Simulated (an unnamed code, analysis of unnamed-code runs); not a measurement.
## Al2ZnS4 (Fd-3m):H_i (0), local modes and isotope shifts

Aim: the vibrational modes that H_i brings to Al2ZnS4 (Fd-3m) at charge 0. Model: a cell of 56 host atoms with 1 H put in, relaxed beforehand.

Method: plane-wave PAW DFT, PBEsol; finite-displacement force constants among the atoms nearest to a defect, the others at rest; PAW set soft_1, in the unnamed code.

**1. The starting structure**

The cell holds 57 atoms: 16 Al, 8 Zn, 32 S and 1 H. Cell: a = 9.974 Å, b = 9.974 Å, c = 9.974 Å, α = 90.0°, β = 90.0°, γ = 90.0°. It derives from Al2ZnS4 (space group Fd-3m). Nearest the centre at fractional (0.317, 0.683, 0.683): H57 at 0.05 Å, S26 at 1.43 Å, Zn18 at 1.78 Å, S50 at 2.99 Å, S54 at 3.00 Å, S34 at 3.00 Å, Al6 at 3.29 Å, Al1 at 3.29 Å.

The cell's shortest repeat is 10.0 Å.

**2. Vibrational modes, charge 0, moment 1**

Forces under small displacements give the force constants. A mode that lives on the defect needs only the atoms around it, at up to six displacements each.

The 6 atoms nearest to the defect's light atom are displaced in turn, the others stay at rest.

Input file phon.q0_M1/input.yaml:

```yaml
crystal:
  lattice:
    - [9.97351626, 0.0, 0.0]
    - [0.0, 9.97351626, 0.0]
    - [0.0, 0.0, 9.97351626]
  atoms:
    - { symbol: Al, position: [0.37873811368, 0.36452858731, 0.62185667882] }
    - { symbol: Al, position: [0.37625001384, 0.87735065857, 0.12781135263] }
    - { symbol: Al, position: [0.87591121818, 0.37466166341, 0.1246287608] }
    - { symbol: Al, position: [0.87272200554, 0.87726793861, 0.62430295228] }
    - { symbol: Al, position: [0.37625869373, 0.12734504122, 0.87784050854] }
    - { symbol: Al, position: [0.37866599362, 0.62139555245, 0.36501234186] }
    - { symbol: Al, position: [0.87590518079, 0.12412743183, 0.37518387006] }
    - { symbol: Al, position: [0.87268354717, 0.62378500326, 0.87779832096] }
    - { symbol: Al, position: [0.12271621873, 0.12725046626, 0.62429720817] }
    - { symbol: Al, position: [0.12267343003, 0.62378062001, 0.12776432751] }
    - { symbol: Al, position: [0.62535920017, 0.12409232506, 0.12460870613] }
    - { symbol: Al, position: [0.63546029666, 0.62122774476, 0.62176915079] }
    - { symbol: Al, position: [0.12507822759, 0.37310198604, 0.87541434274] }
    - { symbol: Al, position: [0.12508227775, 0.87492137593, 0.37357201148] }
    - { symbol: Al, position: [0.62643590436, 0.3735939427, 0.3741117093] }
    - { symbol: Al, position: [0.62688336891, 0.87493976853, 0.8754292643] }
    - { symbol: Zn, position: [0.25009810193, 0.24871984056, 0.2492786957] }
    - { symbol: Zn, position: [0.214443518, 0.78561105206, 0.7861776876] }
    - { symbol: Zn, position: [0.75141412327, 0.24865266296, 0.75052922033] }
    - { symbol: Zn, position: [0.75137469135, 0.74996821492, 0.2492523386] }
    - { symbol: Zn, position: [-0.00076354224, 0.00073778909, 0.00119945768] }
    - { symbol: Zn, position: [0.00149538456, 0.49844162359, 0.49895021058] }
    - { symbol: Zn, position: [0.50155060225, -0.00149641638, 0.49896084221] }
    - { symbol: Zn, position: [0.50154228904, 0.49845648951, -0.00098797831] }
    - { symbol: S, position: [0.38496353711, 0.11655752815, 0.1170502351] }
    - { symbol: S, position: [0.40038835309, 0.59963320507, 0.6001930223] }
    - { symbol: S, position: [0.88351723338, 0.11647496497, 0.61555163756] }
    - { symbol: S, position: [0.88347264971, 0.61504405766, 0.11701094069] }
    - { symbol: S, position: [0.36640274853, 0.36648000286, 0.86372763431] }
    - { symbol: S, position: [0.3663986642, 0.86325356688, 0.36695676879] }
    - { symbol: S, position: [0.86728485676, 0.36477783274, 0.3652672414] }
    - { symbol: S, position: [0.86643507997, 0.86567371106, 0.86616759976] }
    - { symbol: S, position: [0.38534426389, 0.38112655347, 0.38159920697] }
    - { symbol: S, position: [0.38486381361, 0.88961568892, 0.89006859959] }
    - { symbol: S, position: [0.88459302235, 0.38389429153, 0.88426998928] }
    - { symbol: S, position: [0.88460130135, 0.88375869293, 0.3844260147] }
    - { symbol: S, position: [0.36537930025, 0.12907964866, 0.63517538709] }
    - { symbol: S, position: [0.36535534434, 0.63467082642, 0.12957450724] }
    - { symbol: S, position: [0.86592806666, 0.13410653724, 0.1346378954] }
    - { symbol: S, position: [0.87092181875, 0.63462954511, 0.63515507773] }
    - { symbol: S, position: [0.1367729649, 0.36645691226, 0.63410534052] }
    - { symbol: S, position: [0.13430345345, 0.86568525385, 0.13404204899] }
    - { symbol: S, position: [0.63523022448, 0.36476051473, 0.13324646741] }
    - { symbol: S, position: [0.63352967876, 0.86319160895, 0.63410571775] }
    - { symbol: S, position: [0.13431816755, 0.13355500767, 0.86617092095] }
    - { symbol: S, position: [0.13674641454, 0.63360669783, 0.36694925599] }
    - { symbol: S, position: [0.63522635476, 0.13273061737, 0.36525850482] }
    - { symbol: S, position: [0.6335233636, 0.63359914553, 0.86369861703] }
    - { symbol: S, position: [0.11630703875, 0.38386644953, 0.11593383081] }
    - { symbol: S, position: [0.11053934319, 0.88941672749, 0.61566791465] }
    - { symbol: S, position: [0.61903725118, 0.38094068021, 0.61518469162] }
    - { symbol: S, position: [0.61617595388, 0.88370414773, 0.11594491698] }
    - { symbol: S, position: [0.11628714598, 0.11541547653, 0.38441077781] }
    - { symbol: S, position: [0.1104393284, 0.61515390315, 0.88997639154] }
    - { symbol: S, position: [0.61616977243, 0.11543658739, 0.88424570337] }
    - { symbol: S, position: [0.61894716588, 0.6146743569, 0.38151288136] }
    - { symbol: H, position: [0.31570429035, 0.68506527459, 0.68660210927] }
  host:
    repeats: [1, 1, 1]
    atoms:
      - { symbol: Al, position: [0.375, 0.375, 0.625] }
      - { symbol: Al, position: [0.375, 0.875, 0.125] }
      # ... 54 more atoms of the perfect host
basis:
  ecutwfc: 420
  xc_grid: 2
hamiltonian:
  xc: pbesol
  pseudopotentials: { kind: paw, paw: { folder: soft_1 }, xc_functional: pbe }
kpoints:
  mp_grid: { grid: [1, 1, 1] }
magnetization:
  spin_polarized: true
  initial_magnetization: 1
  spin_locking: { lock_magnetization: hard }
scf:
  occupations: { method: fermi_dirac, width: 0.01 }
  max_iter: 60
output: {}
checkpoint:
  read: "../q0_M1.relax_smeared.run"
  write: "../phon.q0_M1.run"
  compress: false
  write_wavefunctions: false
  write_every: 100000
phonons:
  supercell: [1, 1, 1]
  displaced_sites: [17, 25, 33, 49, 53, 56]
```

Run with:

```
$ dft run input.yaml --threads 4 --pin off --max-ram 7536MiB --backend cpu --events-out ev --progress --plain --runs-dir out
```

Numbers of over 12 decimals in the logs are rounded to 6 here.

Log:

```text
[... repeated set-up lines and file paths are left out, and long positions are rounded to six places ...]
Engine: dft, aarch64-unknown-linux-gnu
Pseudopotentials: kind: paw
Pseudopotential: Al, paw, valence charge 3, recommended cutoff 420 eV (normal), soft_1/Al.paw
Pseudopotential: Zn, paw, valence charge 12, recommended cutoff 420 eV (normal), soft_1/Zn.paw
Pseudopotential: S, paw, valence charge 6, recommended cutoff 420 eV (normal), soft_1/S.paw
Pseudopotential: H, paw, valence charge 1, recommended cutoff 420 eV (normal), soft_1/H.paw
Functional definition: PBEsol
  exchange = pbesol_x
  correlation = pbesol_c
Crystal: 57 atoms, lattice volume = 992.076 Å³
Basis set: ecut = 420 eV, 19381 PW (Γ), exchange–correlation on 144×144×144 points (8 copies of the dense FFT grid, shifted against one another)
Bands: 226, of which v1, the nominal top of the filled ones, is band 169 counted from 1 (168 counted from 0)
Symmetry: 1 space group operations
k-points: 1
Non-local potential: Al, projectors of the file, l = 0: 2, l = 1: 2, l = 2: 1
Non-local potential: Zn, projectors of the file, l = 0: 2, l = 1: 2, l = 2: 3, l = 3: 1
Non-local potential: S, projectors of the file, l = 0: 2, l = 1: 2, l = 2: 1
Non-local potential: H, projectors of the file, l = 0: 2, l = 1: 1
PAW form: soft (Blöchl's): semilocal exchange-correlation on the pseudo side does not see the compensation charge
PAW frozen core: Al, regenerated for the run's functional, and the local potential with it (the file was generated under x = pbe(κ = 0.804, μ = 0.219515), c = pbe(β = 0.066725))
PAW frozen core: Zn, regenerated for the run's functional, and the local potential with it (the file was generated under x = pbe(κ = 0.804, μ = 0.219515), c = pbe(β = 0.066725))
PAW frozen core: S, regenerated for the run's functional, and the local potential with it (the file was generated under x = pbe(κ = 0.804, μ = 0.219515), c = pbe(β = 0.066725))
PAW one-centre angular grid: Al, 110 points (default); XC on 64 Gauss nodes
PAW one-centre angular grid: Zn, 590 points (default); XC on 64 Gauss nodes
PAW one-centre angular grid: S, 110 points (default); XC on 64 Gauss nodes
PAW one-centre angular grid: H, 110 points (default); XC on 64 Gauss nodes
Initial density: read from a saved state, or passed on in memory by an earlier SCF of this step, an earlier step, the calling program or the single point that the run made first
Starting moments: Σ|m| = 1 μB on 57 of 57 sites; this step starts from the density that it was given
Initial wavefunctions: those read from a saved state, or passed on in memory by an earlier step or the calling program
Functional: x = pbesol(κ = 0.804, μ = 0.123457), c = pbesol(β = 0.046)
iter 1 solved again at ethr=1.00e-12 eV; its pass at ethr=3.10e-3 eV (dr2=2.29e-9 eV) is discarded
SCF iter   1: F=—  HF=-63027.989863 eV  |F-HF|=—  |Δ(HF+E_count)|=         —  Δρ=2.23e-7 (↑2.23e-7 ↓2.21e-7)  dr2=2.16e-9  dr2_m=4.23e-12  M=1.000 μB ∫|m|=1.093 μB  β_m=0.30  ethr=1.00e-12  ⟨swp⟩=3.0  Hψ=1602  notcnv=0
preconditioner: auto → Resta (q_TF=auto, 2.279 Å⁻¹)  ε∞=5.1  [insulator: Δε(μ)=0.357 eV  Ē_g=10.656 eV  σ=0.010 eV  W_gap=1.00  n_scr=202 (ndim 8)  ℏωp=21.6 eV  f_vac=0.001  D(μ)=0.00/eV (n_scr^D=0)  ε∞_Penn≈5.1]
spin=Collinear: Resta preconditioning applied to the charge; magnetization (m = ρ↑ − ρ↓) channel mixes plain (no charge-response kernel on spin).
SCF iter   2: F=—  HF=-63027.989863 eV  |F-HF|=—  |Δ(HF+E_count)|=  8.00e-11  Δρ=1.08e-7 (↑1.08e-7 ↓1.07e-7)  dr2=9.47e-10  dr2_m=2.96e-12  M=1.000 μB ∫|m|=1.093 μB  β_m=0.42  ethr=1.00e-12  ⟨swp⟩=2.0  Hψ=496  notcnv=0
SCF iter   3: F=—  HF=-63027.989863 eV  |F-HF|=—  |Δ(HF+E_count)|=  3.64e-10  Δρ=7.41e-8 (↑7.41e-8 ↓7.32e-8)  dr2=4.22e-10  dr2_m=1.30e-12  M=1.000 μB ∫|m|=1.093 μB  β_m=0.59  ethr=1.00e-12  ⟨swp⟩=1.0  Hψ=452  notcnv=0
[...]
SCF 12 converged in 9 iterations: F = -63027.989829 eV  dr2 = 5.74e-12
[...]
SCF 13 converged in 5 iterations: F = -63027.989828 eV  dr2 = 4.55e-12
[...]
SCF 14 converged in 9 iterations: F = -63027.989836 eV  dr2 = 2.18e-12
[...]
SCF 33 converged in 5 iterations: F = -63027.989837 eV  dr2 = 2.14e-12
[...]
SCF 34 converged in 9 iterations: F = -63027.989835 eV  dr2 = 4.68e-12
[...]
SCF 35 converged in 5 iterations: F = -63027.989821 eV  dr2 = 3.31e-12
[...]
SCF 36 converged in 9 iterations: F = -63027.989825 eV  dr2 = 4.55e-12
[...]
SCF 37 converged in 5 iterations: F = -63027.989830 eV  dr2 = 3.56e-12
SCF converged after 4 iterations
Magnetization: 1.0000 μB (169.0000 up, 168.0000 down)
Absolute magnetization: 1.1036 μB (∫|ρ↑−ρ↓|, with the PAW one-centre terms)
Spin contamination: 0.0013 ħ² per cell (⟨S²⟩ above its minimum at these occupations)
Per-site moments (μB) at R_I (Å): [(0.00255263, 0.971759), (0.00278189, 0.980033), (0.00136992, 0.989937), [... 54 left out ...]
Free energy (F): -63027.989863 eV
Harris-Foulkes:  -63027.989863 eV  (|F-HF|=2.91e-11)
Internal energy: -63027.989863 eV  (E = F + TS)
E sigma→0 (E₀):  -63027.989863 eV
Fermi energy:    8.202926 (↑ 8.241673, ↓ 7.280622) eV
--- Per-component energies (eV) ---
  E_band       = 311.106069
  E_kinetic    = 5030.480032
  E_local      = -22229.652290  (includes V_loc(G=0)·N_el)
  E_nonlocal   = 7816.350477
  E_hartree    = 8498.537476
  E_xc         = -4085.230841
  E_vxc        = -3587.570422  (∫ρ·V_xc dr)
  E_paw        = -41135.227610  (= ΣΔE_a)
  E_vpaw       = -3715.574020  (= ΣTr[D̂ρ^β])
  E_aug_tail   = -0.002788  (compensation charges beyond the density's cutoff)
  E_ewald      = -16931.911770
  E_core_change = 8.667452  (= ΣΔE_core)
  E_smearing   = -0.000000  (= −TS)
  E_closure    = 0.000000  (closes the sum)
  Σ components = -63027.989863   (vs F -63027.989863, Δ=0.00e0)
--- Forces (eV/Å), atoms counted from 1 ---
  atom   1  Al    -0.00034528     0.00436945    -0.00137569
  atom   2  Al    -0.00064334     0.00229275    -0.00196379
  [... 3 atoms left out ...]
  atom   6  Al    -0.00049738    -0.00190174     0.00601622
  [... 5 atoms left out ...]
  atom  12  Al    -0.00350727     0.00082319     0.00155932
  [... 5 atoms left out ...]
  atom  18  Zn    -0.00063211     0.00053624    -0.00129481
  [... 7 atoms left out ...]
  atom  26  S     -0.00370795     0.00280795    -0.00090957
  [... 3 atoms left out ...]
  atom  30  S      0.00006528    -0.00034342    -0.00047797
  [... 3 atoms left out ...]
  atom  34  S      0.00055570    -0.00018988     0.00068989
  [... 15 atoms left out ...]
  atom  50  S      0.00065156     0.00094402     0.00021157
  [... 3 atoms left out ...]
  atom  54  S      0.00085458    -0.00016673     0.00144347
  [... 2 atoms left out ...]
  atom  57  H      0.00125889    -0.00153067    -0.00235669
  max |Σ_I F_I| component: 5.71e-7 eV/Å
--- Band table (eV) ---
  k-point 0 ↑: bands = ["-7.7631", "-7.2125", "-6.9301", "-6.9294", [... 218 left out ...] "13.5497", "13.5505", "13.5693", "13.5891"]
  k-point 0 ↓: bands = ["-7.7318", "-7.1253", "-6.9144", "-6.9139", [... 218 left out ...] "13.5690", "13.5716", "13.5858", "13.6264"]
--- Phonons: 36 displaced members + reference (amplitude 0.0025 Å, Σ member SCF iterations 249) ---
  symmetry images taken by strict's conditions (phonons.symmetry_images: auto; settled by no image being taken that strict refuses)
  force constants formed among 6 of 57 sites (Zn 17, S 25, S 33, S 49, S 53, H 56); the other 51 at rest. The modes move the named sites alone.
  the frequencies, the zero-point energy and the sums are of the block with the acoustic sum rule laid on its rows. Row sums over every site: 1.9e-4 eV/Å² at the most
  transpose residual: 1.2e-4 eV/Å²
  largest component of a force at the reference: 3.7e-3 eV/Å on a named site, 6.0e-3 eV/Å on a site at rest
  frequencies among the named sites at Γ of the cell (cm⁻¹): 115.79 140.11 140.52 214.28 219.20 250.44 263.96 264.02 266.87 267.28 267.74 297.66 299.08 325.75 343.09 389.03 389.72 1676.98
  unstable modes among the named sites: 0
  frequencies as built, with no sum rule (cm⁻¹): 115.79 140.11 140.52 214.29 219.17 250.44 263.96 264.02 266.87 267.28 267.74 297.67 299.07 325.75 343.09 389.03 389.71 1676.97
  zero-point energy: 0.380105 eV/cell   skipped modes (ω ≤ 0): 0
  not written: the harmonic force-constant file, the file of eigenvectors (these modes' are written with the force constants), the density of states and the dispersion, which are of every site
```

Run time: 5 min. Hardware: 4 threads of Arm Neoverse V2, shared host; peak memory 1.6 GiB.

Frequencies (cm⁻¹): 116, 140, 141, 214, 219, 250, 264, 264, 267, 267, 268, 298, 299, 326, 343, 389, 390, 1677.

The highest modes, neighbours within 0.3 cm⁻¹ together, with the atoms that hold the largest share of the mass-weighted motion:

```csv
mode (cm⁻¹),modes,mostly on,share
1677,1,H57,0.98
390,1,3 S atoms,0.74
389,1,3 S atoms,0.75
343,1,3 S atoms,0.99
326,1,S26,0.89
299,1,4 S atoms,0.61
298,1,4 S atoms,0.65
268,1,3 S atoms,0.99
267,1,3 S atoms,0.94
267,1,3 S atoms,0.93
264,2,4 S atoms,1.00
```

Displacements in the mode at 1677 cm⁻¹, the longest set to 1:

```csv
atom,x,y,z
H57,0.57,-0.58,-0.58
S26,-0.01,0.01,0.01
```

The same force constants with one atom's mass changed (harmonic; one of equivalent atoms and modes; a selection: the three modes with most weight on each atom were tried, and rows pass where the shift fits the atom's share). 0.113 u is the muon, whose zero-point motion makes the harmonic value poor.

```csv
atom,mass (u),new mass (u),mode (cm⁻¹),with the new mass (cm⁻¹),old over new
H57,1.008,0.113,1677,4966,0.338
H57,1.008,2.014,1677,1196,1.402
H57,1.008,3.016,1677,986,1.702
S34,32.060,33.968,390,385,1.013
S26,32.060,33.968,326,318,1.026
S26,32.060,33.968,267,265,1.008
S34,32.060,33.968,264,261,1.013
```

**3. Outcome**

```yaml
atoms_displaced: 6
highest_modes: 1677, 390, 389, 343 cm⁻¹
highest_mode_lies_on: H57, share 0.98
```

**Reading.** The highest mode among the displaced atoms lies at 1677 cm⁻¹, with a share of 0.98 on H57. More than 3 % above the host's highest zone-centre mode (472 cm⁻¹, from a linear-response run of the host's unit cell, which may be at another functional or a lower cutoff, so it is good to some per cent) lie 1677 cm⁻¹ (H57). A mode above the host's spectrum can't spread into the crystal, and holding atoms can only lower the highest mode, so that one is local unless the host has higher modes off the zone centre. In the relaxed cell the nearest neighbours of H57 are S26 at 1.48 Å, Zn18 at 1.74 Å and S34 at 2.96 Å. Whether the electrons beyond those of H⁺ bind to the hydrogen or fill the cell's lowest conduction state wasn't tested here; in the second case these are the modes of H⁺ beside free electrons. Deuterium moves the 1677 cm⁻¹ mode to 1196 cm⁻¹, a ratio of 1.402 against √2 = 1.414 for a hydrogen on a fixed wall. These values are harmonic: anharmonicity lowers a free stretch of hydrogen by some per cent, and for hydrogen in a short hydrogen bond or a bridge it is much larger. Limits: harmonic modes at zero temperature, the far atoms held, one cell of 57 atoms sampled at the zone centre, and PBEsol's own bond lengths, which move frequencies by a few per cent.

[Logs are printed without paths, hosts, clocks, repeated set-up lines and the standing remarks that a program may print on its own settings, such as how far it seeks lower states.]

[Hosts, paths, dates, database ids (printed as entryN), source tags and the programs' standing remarks are cut or masked in the printed files.]

[For some hosts the program warned that the k-mesh of the response run may be too coarse for force constants and the static dielectric constant; such warnings are not shown here.]
